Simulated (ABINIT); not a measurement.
AlN (F-43m), treated twice.

Symmetry: F-43m, No. 216, cubic system. Conventional cell: a = 4.368 Å, b = 4.368 Å, c = 4.368 Å, α = 90.00°, β = 90.00°, γ = 90.00°. Nearest to Al lie 4 N at 1.89 Å. N has 4 Al at 1.89 Å nearest. Farther neighbours and most contacts between anions are not listed.

```xyz
2
Lattice="0.0000 2.1840 2.1840 2.1840 0.0000 2.1840 2.1840 2.1840 0.0000" Properties=species:S:1:pos:R:3 pbc="T T T"
Al    0.0000    0.0000    0.0000
N     3.2760    3.2760    3.2760
```

The cell and positions are those that the Materials Project relaxed with its own functionals (PBE, PBE+U or r2SCAN), kept fixed. This is not the form that AlN usually takes at ambient conditions.

The first (ABINIT, G0W0 on PBE, norm-conserving files, 6×6×6 mesh, 99 bands, screening to 217.7 eV, Godby-Needs plasmon pole) moved the gap on the mesh from 3.32 eV to 4.52 eV.

What gap does the second give (ABINIT, self-consistent COHSEX on PBE, norm-conserving files, 6×6×6 mesh, 99 bands, screening to 217.7 eV, static, carried to self-consistency)?

7.06 eV, that is +2.54 eV from the first. The static self-energy lacks the factor Z, and iterating it weakens the screening, so it overshoots.

In the updated screening the q = 0 part is built from Kohn-Sham bands under a rigid shift, the other q from the quasiparticle levels.

Measured cost of this study's runs, whether or not they are used above (ABINIT, PBE, AlN, 2 atoms, cutoff 36 Ha), all on 8 MPI ranks of Intel Xeon 6975P-C (Granite Rapids), shared host:

| run | k-mesh | bands | screening cutoff | frequencies | runs | wall time |
| --- | --- | --- | --- | --- | --- | --- |
| SCF | 8×8×8 | – | – | – | 1 | 2.5 s |
| states at fixed density | 6×6×6 | 107 | – | – | 1 | 4.2 s |
| screening | 6×6×6 | 99 | 8 Ha | plasmon pole | 1 | 16 s |
| G0W0 self-energy | 6×6×6 | 99 | 8 Ha | plasmon pole | 1 | 5 s |
| self-consistent COHSEX self-energy, one cycle | 6×6×6 | 99 | 8 Ha | – | 7 | 34 to 37 s each |
| screening, one cycle | 6×6×6 | 99 | 8 Ha | – | 12 | 2 to 15 s each |

Each time is that of one step. Some steps read the files of earlier runs, which need not all be listed here.

[Paths, hosts, dates, memory and timing lines, banners, echoed tables and standing remarks are left out of the program output.]

[Logs are printed without paths, hosts, clocks, repeated set-up lines and the standing remarks that a program may print on its own settings, such as how far it seeks lower states.]

[Runs of the session that timed out or met a known fault of the program may be left out.]

[Hosts, paths, dates, database ids (printed as entryN), source tags and the programs' standing remarks are cut or masked in the printed files.]

[G0W0 gaps are taken among the corrected bands and points alone; a level outside them can change the order at an edge.]

[Where the unnamed code stands beside ABINIT at settings called matched, ABINIT's density can come from a denser mesh and the files from another edition; pairs whose starting gaps differed by over 0.03 eV were left out, so agreement reads better than it is.]
